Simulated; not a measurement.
# SiC (F-43m): Cl_C, q = 0

How does the lattice of SiC (F-43m) respond to Cl_C at charge 0, and which states lie at the filling edge? The model is a cell of 54 host atoms with 1 C taken out and 1 Cl put in.

Calculated with an electronic-structure code; plane-wave PAW DFT, r2SCAN; relaxation and single points of a defect supercell.

## Step 1: Starting point

The cell holds 54 atoms: 27 Si, 26 C and 1 Cl. Its edges and angles: a = 9.242 Å, b = 9.242 Å, c = 9.242 Å, α = 60.0°, β = 60.0°, γ = 60.0°. It derives from SiC (space group F-43m). Nearest the centre at fractional (0.417, 0.417, 0.417): Cl28 at 0.00 Å, Si29 at 1.89 Å, Si33 at 1.89 Å, Si45 at 1.89 Å, Si27 at 1.89 Å, C46 at 3.08 Å, C34 at 3.08 Å, C16 at 3.08 Å.

The host's dielectric constants go in as inputs: 7.06 for the electrons alone, 10.43 with the ions, computed on the host (DFPT, PBEsol, on the r2SCAN cell), and a cell off the functional's own equilibrium shifts the ionic part.

The cell's shortest repeat is 9.2 Å.

The total moment is held at 1 μB.

## Step 2: Relaxation, r2SCAN

Random displacements of about 0.05 Å break the site symmetry at the start, so that the relaxation can reach a distorted minimum if there is one. Forces are taken on a 2×2×2 shifted mesh. The electron count is odd, so at least one spin is unpaired; this run locks the moment at 1 μB.

q0_M1.relax/input.yaml

```yaml
crystal:
  lattice:
    - [0.0, 6.53488873, 6.53488873]
    - [6.53488873, 0.0, 6.53488873]
    - [6.53488873, 6.53488873, 0.0]
  atoms:
    - { symbol: Si, position: [0.0, 0.0, 0.0] }
    - { symbol: C, position: [0.08333333, 0.08333333, 0.08333333] }
    - { symbol: Si, position: [0.0, 0.0, 0.33333333] }
    - { symbol: C, position: [0.08333333, 0.08333333, 0.41666667] }
    - { symbol: Si, position: [0.0, 0.0, 0.66666667] }
    - { symbol: C, position: [0.08333333, 0.08333333, 0.75] }
    - { symbol: Si, position: [0.0, 0.33333333, 0.0] }
    - { symbol: C, position: [0.08333333, 0.41666667, 0.08333333] }
    - { symbol: Si, position: [0.0, 0.33333333, 0.33333333] }
    - { symbol: C, position: [0.08333333, 0.41666667, 0.41666667] }
    - { symbol: Si, position: [0.0, 0.33333333, 0.66666667] }
    - { symbol: C, position: [0.08333333, 0.41666667, 0.75] }
    - { symbol: Si, position: [0.0, 0.66666667, 0.0] }
    - { symbol: C, position: [0.08333333, 0.75, 0.08333333] }
    - { symbol: Si, position: [0.0, 0.66666667, 0.33333333] }
    - { symbol: C, position: [0.08333333, 0.75, 0.41666667] }
    - { symbol: Si, position: [0.0, 0.66666667, 0.66666667] }
    - { symbol: C, position: [0.08333333, 0.75, 0.75] }
    - { symbol: Si, position: [0.33333333, 0.0, 0.0] }
    - { symbol: C, position: [0.41666667, 0.08333333, 0.08333333] }
    - { symbol: Si, position: [0.33333333, 0.0, 0.33333333] }
    - { symbol: C, position: [0.41666667, 0.08333333, 0.41666667] }
    - { symbol: Si, position: [0.33333333, 0.0, 0.66666667] }
    - { symbol: C, position: [0.41666667, 0.08333333, 0.75] }
    - { symbol: Si, position: [0.33333333, 0.33333333, 0.0] }
    - { symbol: C, position: [0.41666667, 0.41666667, 0.08333333] }
    - { symbol: Si, position: [0.33333333, 0.33333333, 0.33333333] }
    - { symbol: Cl, position: [0.41666667, 0.41666667, 0.41666667] }
    - { symbol: Si, position: [0.33333333, 0.33333333, 0.66666667] }
    - { symbol: C, position: [0.41666667, 0.41666667, 0.75] }
    - { symbol: Si, position: [0.33333333, 0.66666667, 0.0] }
    - { symbol: C, position: [0.41666667, 0.75, 0.08333333] }
    - { symbol: Si, position: [0.33333333, 0.66666667, 0.33333333] }
    - { symbol: C, position: [0.41666667, 0.75, 0.41666667] }
    - { symbol: Si, position: [0.33333333, 0.66666667, 0.66666667] }
    - { symbol: C, position: [0.41666667, 0.75, 0.75] }
    - { symbol: Si, position: [0.66666667, 0.0, 0.0] }
    - { symbol: C, position: [0.75, 0.08333333, 0.08333333] }
    - { symbol: Si, position: [0.66666667, 0.0, 0.33333333] }
    - { symbol: C, position: [0.75, 0.08333333, 0.41666667] }
    - { symbol: Si, position: [0.66666667, 0.0, 0.66666667] }
    - { symbol: C, position: [0.75, 0.08333333, 0.75] }
    - { symbol: Si, position: [0.66666667, 0.33333333, 0.0] }
    - { symbol: C, position: [0.75, 0.41666667, 0.08333333] }
    - { symbol: Si, position: [0.66666667, 0.33333333, 0.33333333] }
    - { symbol: C, position: [0.75, 0.41666667, 0.41666667] }
    - { symbol: Si, position: [0.66666667, 0.33333333, 0.66666667] }
    - { symbol: C, position: [0.75, 0.41666667, 0.75] }
    - { symbol: Si, position: [0.66666667, 0.66666667, 0.0] }
    - { symbol: C, position: [0.75, 0.75, 0.08333333] }
    - { symbol: Si, position: [0.66666667, 0.66666667, 0.33333333] }
    - { symbol: C, position: [0.75, 0.75, 0.41666667] }
    - { symbol: Si, position: [0.66666667, 0.66666667, 0.66666667] }
    - { symbol: C, position: [0.75, 0.75, 0.75] }
  host:
    repeats: [3, 3, 3]
    atoms:
      - { symbol: Si, position: [0.0, 0.0, 0.0] }
      - { symbol: C, position: [0.25, 0.25, 0.25] }
basis:
  ecutwfc: 500
  xc_grid: 2
hamiltonian:
  xc: r2scan
  pseudopotentials: { kind: paw, paw: { folder: soft_1 } }
kpoints:
  mp_grid: { grid: [2, 2, 2], shift: [0.5, 0.5, 0.5] }
magnetization:
  spin_polarized: true
  initial_magnetization: 1
  spin_locking: { lock_magnetization: hard }
scf:
  occupations: { method: fixed }
  max_iter: 100
output:
  forces: true
  charged_corrections:
    epsilon: 7.06
    static_epsilon: 10.43
    defect_position: [0.416667, 0.416667, 0.416667]
relax:
  f_tol: 0.02
  max_steps: 80
  random_displacement: { amplitude: 0.05, seed: 7175 }
checkpoint:
  write: "../q0_M1.relax.run"
  compress: false
  write_wavefunctions: true
  write_every: 100000
```

Launch:

```
> dft run input.yaml --threads 4 --pin off --max-ram 7536MiB --backend cpu --events-out ev --progress --plain --runs-dir out
```

Numbers of over 12 decimals in the logs are rounded to 6 here.

Log:

```text
[... repeated set-up lines and file paths are left out, and long positions are rounded to six places ...]
Warning: This run holds its total moment fixed (magnetization.spin_locking.lock_magnetization: hard) and mixes its density by anderson or broyden (scf.mixing.algorithm, typed or taken by auto). [...]
Engine: dft, x86_64-unknown-linux-gnu
Pseudopotentials: kind: paw
Pseudopotential: Si, paw, valence charge 4, recommended cutoff 500 eV (meta_gga), soft_1/Si.paw
Pseudopotential: C, paw, valence charge 4, recommended cutoff 500 eV (meta_gga), soft_1/C.paw
Pseudopotential: Cl, paw, valence charge 7, recommended cutoff 500 eV (meta_gga), soft_1/Cl.paw
Functional definition: r2SCAN
  parameter k0 = 0.174
  parameter k1 = 0.065
  parameter a1 = 4.9479
  exchange = r2scan_x(k0 = k0, k1 = k1, a1 = a1)
  correlation = r2scan_c
Crystal: 54 atoms, lattice volume = 558.142 Å³
Basis set: ecut = 500 eV, 14163 PW (Γ), exchange–correlation on 144×144×144 points (8 copies of the dense FFT grid, shifted against one another)
Bands: 164, of which v1, the nominal top of the filled ones, is band 110 counted from 1 (109 counted from 0)
Symmetry: 1 space group operations
k-points: 4 of 8 (time reversal used)
Non-local potential: Si, projectors of the file, l = 0: 2, l = 1: 2, l = 2: 1
Non-local potential: C, projectors of the file, l = 0: 2, l = 1: 2, l = 2: 1
Non-local potential: Cl, projectors of the file, l = 0: 2, l = 1: 2, l = 2: 1
PAW form: soft (Blöchl's): semilocal exchange-correlation on the pseudo side does not see the compensation charge
PAW frozen core: Si, regenerated for the run's functional (the file was generated under x = pbe(κ = 0.804, μ = 0.219515), c = pbe(β = 0.066725))
PAW frozen core: C, regenerated for the run's functional (the file was generated under x = pbe(κ = 0.804, μ = 0.219515), c = pbe(β = 0.066725))
PAW frozen core: Cl, regenerated for the run's functional (the file was generated under x = pbe(κ = 0.804, μ = 0.219515), c = pbe(β = 0.066725))
PAW one-centre angular grid: Si, 302 points (default); XC on 160 Gauss nodes
PAW one-centre angular grid: C, 302 points (default); XC on 219 of its mesh's 2255 points in the sphere
PAW one-centre angular grid: Cl, 302 points (default); XC on 160 Gauss nodes
Initial density: superposition of atomic densities (chi_scale 0.1, normalization cell, long waves kept (reshape's long-wave potential 0.29 eV rms))
Starting moments: Σ|m| = 1 μB on 54 of 54 sites
Initial wavefunctions: pseudopotential atomic-orbital guess
Functional: x = r2scan, c = r2scan; τ floored in thin density (d = 2e-4 eV/Å³)
SCF iter   1: F=—  HF=-24931.509278 eV  |F-HF|=—  |Δ(HF+E_count)|=         —  Δρ=7.48e-2 (↑7.39e-2 ↓7.48e-2)  dr2=1.97e2  dr2_τ=3.85e0  dr2_m=4.12e-3  M=1.000 μB ∫|m|=1.000 μB  β_m=1.20  ethr=3.10e-3  ⟨swp⟩=5.0  Hψ=4576  notcnv=0  defer=400
preconditioner: auto → Resta (q_TF=auto, 2.334 Å⁻¹)  ε∞=3.9  [insulator: Δε(μ)=0.021 eV  Ē_g=13.776 eV  n_scr=112 (ndim 8)  ℏωp=23.3 eV  f_vac=0.000  ε∞_Penn≈3.9]
spin=Collinear: Resta preconditioning applied to the charge; magnetization (m = ρ↑ − ρ↓) channel mixes plain (no charge-response kernel on spin).
SCF iter   2: F=—  HF=-24894.086144 eV  |F-HF|=—  |Δ(HF+E_count)|=    3.74e1  Δρ=4.30e-2 (↑4.27e-2 ↓4.30e-2)  dr2=6.18e1  dr2_τ=2.18e-1  dr2_m=6.51e-3  M=1.000 μB ∫|m|=1.023 μB  β_m=1.20  ethr=3.10e-3  ⟨swp⟩=4.2  Hψ=2460  notcnv=0  defer=414  κ⁻¹=1.0e0(r=1)
SCF iter   3: F=—  HF=-24882.386618 eV  |F-HF|=—  |Δ(HF+E_count)|=    1.17e1  Δρ=1.66e-2 (↑1.66e-2 ↓1.62e-2)  dr2=4.82e0  dr2_τ=2.97e-2  dr2_m=6.23e-3  M=1.000 μB ∫|m|=1.160 μB  β_m=1.20  ethr=3.10e-3  ⟨swp⟩=7.6  Hψ=4660  notcnv=0  defer=417  κ⁻¹=5.0e-2(r=2)
SCF iter   4: F=—  HF=-24882.579601 eV  |F-HF|=—  |Δ(HF+E_count)|=   1.93e-1  Δρ=1.22e-2 (↑1.22e-2 ↓1.22e-2)  dr2=2.41e0  dr2_τ=9.25e-3  dr2_m=2.67e-4  M=1.000 μB ∫|m|=1.131 μB  β_m=1.20  ethr=2.20e-3  ⟨swp⟩=2.9  Hψ=1417  notcnv=0  defer=419  κ⁻¹=5.0e-3(r=3)
SCF iter   5: F=—  HF=-24882.914904 eV  |F-HF|=—  |Δ(HF+E_count)|=   3.35e-1  Δρ=3.22e-3 (↑3.16e-3 ↓3.22e-3)  dr2=2.38e-1  dr2_τ=1.58e-3  dr2_m=8.70e-4  M=1.000 μB ∫|m|=1.189 μB  β_m=1.20  ethr=1.10e-3  ⟨swp⟩=4.9  Hψ=1723  notcnv=0  defer=419  κ⁻¹=2.4e-4(r=4)
SCF iter   6: F=—  HF=-24882.924727 eV  |F-HF|=—  |Δ(HF+E_count)|=   9.82e-3  Δρ=1.80e-3 (↑1.80e-3 ↓1.78e-3)  dr2=4.80e-2  dr2_τ=5.18e-4  dr2_m=1.22e-4  M=1.000 μB ∫|m|=1.158 μB  β_m=1.20  ethr=1.09e-4  ⟨swp⟩=5.2  Hψ=2167  notcnv=0  defer=420  κ⁻¹=1.7e-4(r=5)
SCF iter   7: F=—  HF=-24882.930683 eV  |F-HF|=—  |Δ(HF+E_count)|=   5.96e-3  Δρ=4.96e-4 (↑4.96e-4 ↓4.84e-4)  dr2=3.16e-3  dr2_τ=3.45e-5  dr2_m=3.14e-5  M=1.000 μB ∫|m|=1.141 μB  β_m=1.20  ethr=2.19e-5  ⟨swp⟩=3.8  Hψ=1836  notcnv=0  defer=420  κ⁻¹=2.3e-5(r=6)
SCF iter   8: F=—  HF=-24882.931316 eV  |F-HF|=—  |Δ(HF+E_count)|=   6.33e-4  Δρ=3.26e-4 (↑3.26e-4 ↓3.19e-4)  dr2=1.38e-3  dr2_τ=8.87e-6  dr2_m=4.01e-6  M=1.000 μB ∫|m|=1.146 μB  β_m=1.20  ethr=1.44e-6  ⟨swp⟩=2.4  Hψ=2139  notcnv=0  defer=420  κ⁻¹=3.6e-6(r=7)
SCF iter   9: F=—  HF=-24882.931800 eV  |F-HF|=—  |Δ(HF+E_count)|=   4.84e-4  Δρ=8.51e-5 (↑7.06e-5 ↓8.51e-5)  dr2=6.93e-5  dr2_τ=9.84e-7  dr2_m=5.54e-6  M=1.000 μB ∫|m|=1.150 μB  β_m=1.20  ethr=6.31e-7  ⟨swp⟩=2.6  Hψ=1817  notcnv=0  defer=420  κ⁻¹=4.5e-7(r=8)
SCF iter  10: F=—  HF=-24882.931876 eV  |F-HF|=—  |Δ(HF+E_count)|=   7.58e-5  Δρ=2.80e-5 (↑2.79e-5 ↓2.80e-5)  dr2=1.49e-5  dr2_τ=9.57e-8  dr2_m=3.72e-7  M=1.000 μB ∫|m|=1.147 μB  β_m=1.20  ethr=3.16e-8  ⟨swp⟩=3.4  Hψ=1806  notcnv=0  defer=420  κ⁻¹=1.9e-7(r=8)
SCF iter  11: F=—  HF=-24882.931876 eV  |F-HF|=—  |Δ(HF+E_count)|=   1.31e-7  Δρ=1.49e-5 (↑1.49e-5 ↓1.48e-5)  dr2=3.86e-6  dr2_τ=2.06e-8  dr2_m=7.99e-8  M=1.000 μB ∫|m|=1.146 μB  β_m=1.20  ethr=4.57e-9  ⟨swp⟩=6.2  Hψ=3960  notcnv=0  κ⁻¹=9.0e-7(r=8)
SCF iter  12: F=—  HF=-24882.931877 eV  |F-HF|=—  |Δ(HF+E_count)|=   2.77e-7  Δρ=6.58e-6 (↑6.44e-6 ↓6.58e-6)  dr2=6.66e-7  dr2_τ=5.46e-9  dr2_m=2.64e-8  M=1.000 μB ∫|m|=1.146 μB  β_m=1.20  ethr=1.76e-9  ⟨swp⟩=5.0  Hψ=3119  notcnv=0  κ⁻¹=2.2e-7(r=8)
SCF iter  13: F=-24882.931877 eV  HF=-24882.931877 eV  |F-HF|=6.88e-8  |Δ(HF+E_count)|=   2.64e-7  Δρ=3.36e-6 (↑3.22e-6 ↓3.36e-6)  dr2=1.82e-7  dr2_τ=1.15e-9  dr2_m=2.24e-9  M=1.000 μB ∫|m|=1.146 μB  ethr=3.04e-10  ⟨swp⟩=4.1  Hψ=3109  notcnv=0
SCF 1 converged in 13 iterations: F = -24882.931877 eV  dr2 = 1.82e-7
  greatest PAW one-centre occupation: 0.926 electrons in one spin orbital (limit 2), on the Cl atom at site 27 (counted from 0), in its partial waves of l = 0
[...]
SCF iter   2: F=—  HF=-24891.910961 eV  |F-HF|=—  |Δ(HF+E_count)|=   6.49e-5  Δρ=1.92e-4 (↑1.92e-4 ↓1.83e-4)  dr2=1.18e-3  dr2_τ=1.27e-6  dr2_m=6.95e-7  M=1.000 μB ∫|m|=1.282 μB  β_m=1.20  ethr=1.50e-6  ⟨swp⟩=2.2  Hψ=1845  notcnv=0  defer=420  κ⁻¹=1.0e0(r=1)
SCF iter   3: F=—  HF=-24891.910781 eV  |F-HF|=—  |Δ(HF+E_count)|=   1.80e-4  Δρ=9.15e-5 (↑7.66e-5 ↓9.15e-5)  dr2=1.45e-4  dr2_τ=3.31e-7  dr2_m=2.16e-6  M=1.000 μB ∫|m|=1.283 μB  β_m=1.20  ethr=5.39e-7  ⟨swp⟩=2.8  Hψ=1668  notcnv=0  defer=413  κ⁻¹=8.4e-2(r=2)
SCF iter   4: F=—  HF=-24891.910832 eV  |F-HF|=—  |Δ(HF+E_count)|=   5.04e-5  Δρ=5.43e-5 (↑4.20e-5 ↓5.43e-5)  dr2=4.54e-5  dr2_τ=9.75e-8  dr2_m=1.19e-6  M=1.000 μB ∫|m|=1.284 μB  β_m=1.20  ethr=6.60e-8  ⟨swp⟩=2.2  Hψ=1733  notcnv=0  defer=394  κ⁻¹=1.2e-2(r=3)
SCF iter   5: F=—  HF=-24891.910635 eV  |F-HF|=—  |Δ(HF+E_count)|=   1.97e-4  Δρ=1.83e-5 (↑1.44e-5 ↓1.83e-5)  dr2=4.38e-6  dr2_τ=1.83e-8  dr2_m=2.79e-7  M=1.000 μB ∫|m|=1.287 μB  β_m=1.20  ethr=2.07e-8  ⟨swp⟩=3.0  Hψ=1891  notcnv=0  defer=393  κ⁻¹=5.4e-4(r=4)
SCF iter   6: F=—  HF=-24891.910640 eV  |F-HF|=—  |Δ(HF+E_count)|=   5.04e-6  Δρ=1.02e-5 (↑9.07e-6 ↓1.02e-5)  dr2=1.84e-6  dr2_τ=4.97e-9  dr2_m=3.73e-8  M=1.000 μB ∫|m|=1.288 μB  β_m=1.20  ethr=2.00e-9  ⟨swp⟩=3.0  Hψ=2175  notcnv=0  defer=394  κ⁻¹=2.7e-4(r=5)
SCF iter   7: F=—  HF=-24891.910641 eV  |F-HF|=—  |Δ(HF+E_count)|=   1.44e-6  Δρ=4.21e-6 (↑4.21e-6 ↓3.10e-6)  dr2=2.23e-7  dr2_τ=1.55e-9  dr2_m=1.12e-8  M=1.000 μB ∫|m|=1.289 μB  β_m=1.20  ethr=8.42e-10  ⟨swp⟩=3.0  Hψ=1941  notcnv=0  defer=395  κ⁻¹=6.9e-5(r=6)
SCF iter   8: F=—  HF=-24891.910641 eV  |F-HF|=—  |Δ(HF+E_count)|=   9.24e-8  Δρ=2.00e-6 (↑1.69e-6 ↓2.00e-6)  dr2=6.69e-8  dr2_τ=2.12e-10  dr2_m=1.57e-9  M=1.000 μB ∫|m|=1.289 μB  β_m=1.20  ethr=4.57e-11  ⟨swp⟩=5.0  Hψ=3891  notcnv=0  κ⁻¹=1.7e-5(r=7)
SCF iter   9: F=—  HF=-24891.910641 eV  |F-HF|=—  |Δ(HF+E_count)|=   4.92e-8  Δρ=7.87e-7 (↑7.87e-7 ↓7.79e-7)  dr2=1.02e-8  dr2_τ=8.45e-11  dr2_m=5.73e-10  M=1.000 μB ∫|m|=1.289 μB  β_m=1.20  ethr=3.05e-11  ⟨swp⟩=5.0  Hψ=3763  notcnv=0  κ⁻¹=4.3e-6(r=8)
SCF iter  10: F=-24891.910641 eV  HF=-24891.910641 eV  |F-HF|=6.84e-10  |Δ(HF+E_count)|=   8.93e-9  Δρ=3.30e-7 (↑3.30e-7 ↓3.00e-7)  dr2=1.75e-9  dr2_τ=8.99e-12  dr2_m=3.15e-11  M=1.000 μB ∫|m|=1.289 μB  ethr=4.65e-12  ⟨swp⟩=4.0  Hψ=3405  notcnv=0
SCF 10 converged in 10 iterations: F = -24891.910641 eV  dr2 = 1.75e-9
relax step  10: F+E_penalty+E_count = -24891.91064126 eV  Δ(F+E_penalty+E_count) = -8.541e-4 eV  max|allowed force component| = 7.119e-3 eV/Å  Δτ_max = 0.0134 Å  (10 SCF iters, accepted)
NSCF: frozen V_eff on 4 k-points
the band table was solved once a step of the walk had ended and its energy, with any forces and stress, was formed, with the checks that follow a solve (7870 applications of the Hamiltonian). They found nothing against the state; [...]
iter 1 solved again at ethr=1.00e-12 eV; its pass at ethr=3.10e-3 eV (dr2=1.76e-9 eV) is discarded
SCF iter   1: F=—  HF=-24891.910641 eV  |F-HF|=—  |Δ(HF+E_count)|=         —  Δρ=3.30e-7 (↑3.30e-7 ↓2.99e-7)  dr2=1.75e-9  dr2_τ=8.99e-12  dr2_m=3.15e-11  M=1.000 μB ∫|m|=1.289 μB  β_m=1.20  ethr=1.00e-12  ⟨swp⟩=2.0  Hψ=4522  notcnv=0
SCF iter   2: F=-24891.910641 eV  HF=-24891.910641 eV  |F-HF|=5.02e-10  |Δ(HF+E_count)|=  4.44e-10  Δρ=2.27e-7 (↑2.27e-7 ↓2.24e-7)  dr2=9.18e-10  dr2_τ=3.77e-12  dr2_m=2.22e-12  M=1.000 μB ∫|m|=1.289 μB  ethr=1.00e-12  ⟨swp⟩=2.0  Hψ=2131  notcnv=0
SCF 11 converged in 2 iterations: F = -24891.910641 eV  dr2 = 9.18e-10
NSCF: frozen V_eff on 4 k-points
the band table was solved once a step of the walk had ended and its energy, with any forces and stress, was formed, with the checks that follow a solve (4883 applications of the Hamiltonian). They found nothing against the state; [...]
SCF converged after 2 iterations
Stability not checked: this state was not tested for a lower state beside it, because the mixer in use, unlike msr1, does not test its closes by its own steps (another_mixer; see scf.mixing.algorithm and scf.lower_state_search)
Magnetization: 1.0000 μB (110.0000 up, 109.0000 down)
Absolute magnetization: 1.2926 μB (∫|ρ↑−ρ↓|, with the PAW one-centre terms)
Spin contamination: 0.0777 ħ² per cell (⟨S²⟩ above its minimum at these occupations)
Per-site moments (μB) at R_I (Å): [(0.000273644, 0.775315), (0.00430051, 0.773599), (0.00148477, 0.772316), [... 51 left out ...]
Free energy (F): -24891.910641 eV
Harris-Foulkes:  -24891.910641 eV  (|F-HF|=5.02e-10)
Internal energy: -24891.910641 eV  (E = F + TS)
E sigma→0 (E₀):  -24891.910641 eV
Fermi energy:    11.784621 (↑ 11.784621, ↓ 11.551505) eV
--- Per-component energies (eV) ---
  E_band       = 713.231755
  E_kinetic    = 3700.684256
  E_local      = -2611.378872  (includes V_loc(G=0)·N_el)
  E_nonlocal   = 1199.621205
  E_hartree    = 888.658824
  E_xc         = -2803.281860
  E_vxc        = -3256.192542  (∫ρ·V_xc dr)
  E_paw        = -17304.611081  (= ΣΔE_a)
  E_vpaw       = -248.963709  (= ΣTr[D̂ρ^β])
  E_aug_tail   = 0.000410  (compensation charges beyond the density's cutoff)
  E_vtau       = 152.143387  (kinetic-family band-sum trace: ∫τ·v_τ [+ j·A + Jᵃ·Aᵃ] dr)
  E_ewald      = -7958.759302
  E_core_change = -2.844221  (= ΣΔE_core)
  E_smearing   = -0.000000  (= −TS)
  E_closure    = -0.000000  (closes the sum)
  Σ components = -24891.910641   (vs F -24891.910641, Δ=0.00e0)
--- Forces (eV/Å), atoms counted from 1 ---
  atom   1  Si     0.00001857    -0.00035474    -0.00269408
  atom   2  C     -0.00111050    -0.00099958    -0.00038400
  [... 9 atoms left out ...]
  atom  12  C      0.00229176     0.00185132    -0.00263821
  [... 3 atoms left out ...]
  atom  16  C      0.00070554    -0.00073464     0.00129492
  [... 10 atoms left out ...]
  atom  27  Si     0.00029016    -0.00107060     0.00000584
  atom  28  Cl    -0.00130492    -0.00155517     0.00024589
  atom  29  Si     0.00172668     0.00165556    -0.00235730
  atom  30  C      0.00150185     0.00236851    -0.00384861
  [... 2 atoms left out ...]
  atom  33  Si    -0.00114499    -0.00601276     0.00100363
  atom  34  C     -0.00207684    -0.00204154    -0.00009815
  [... 10 atoms left out ...]
  atom  45  Si    -0.00708817    -0.00044718     0.00234795
  atom  46  C     -0.00301892    -0.00203442    -0.00058699
  [... 8 atoms left out ...]
  max |Σ_I F_I| component: 2.78e-3 eV/Å
--- Band table (eV; the first three rows and the last of 8) ---
  k-point 0 ↑: bands = ["-9.4410", "-6.4878", "-5.4993", "-4.9503", [... 156 left out ...] "18.3587", "18.3938", "18.4285", "18.5051"]
  k-point 1 ↑: bands = ["-9.4380", "-6.2084", "-5.8159", "-5.4420", [... 156 left out ...] "18.1469", "18.1674", "18.2910", "18.3472"]
  [... further k-points left out ...]
--- Relaxed structure (10 steps of the walk, 9 accepted, 0 SCFs on fresh bases) ---
  F+E_penalty+E_count = -24891.91064126 eV   max|allowed force component| = 7.119e-3 eV/Å
  atoms:
    - { symbol: Si, position: [0.000690, -9.365643194020074e-5, -0.000650] }
    - { symbol: C, position: [0.082800, 0.082024, 0.084199] }
    [... 9 atoms left out ...]
    - { symbol: C, position: [0.078674, 0.420046, 0.749050] }
    [... 3 atoms left out ...]
    - { symbol: C, position: [0.082737, 0.750656, 0.416607] }
    [... 10 atoms left out ...]
    - { symbol: Si, position: [0.308879, 0.308094, 0.306309] }
    - { symbol: Cl, position: [0.416548, 0.415786, 0.417475] }
    - { symbol: Si, position: [0.310264, 0.309485, 0.739082] }
    - { symbol: C, position: [0.420371, 0.419596, 0.749706] }
    [... 2 atoms left out ...]
    - { symbol: Si, position: [0.320753, 0.710875, 0.317417] }
    - { symbol: C, position: [0.418299, 0.751972, 0.416321] }
    [... 10 atoms left out ...]
    - { symbol: Si, position: [0.711612, 0.319988, 0.317430] }
    - { symbol: C, position: [0.752743, 0.417524, 0.416323] }
    [... 8 atoms left out ...]
```

Elapsed: 3.9 min, on 4 threads of Intel Xeon 6975P-C (Granite Rapids), shared host; peak memory 3.4 GiB.

[end of part 1 of 2]

[Logs are printed without paths, hosts, clocks, repeated set-up lines and the standing remarks that a program may print on its own settings, such as how far it seeks lower states.]

[Hosts, paths, dates, database ids (printed as entryN), source tags and the programs' standing remarks are cut or masked in the printed files.]

[A defect's name tells the site on which it was built; relaxed atoms can leave that site.]

[For some hosts the program warned that the k-mesh of the response run may be too coarse for force constants and the static dielectric constant; such warnings are not shown here.]
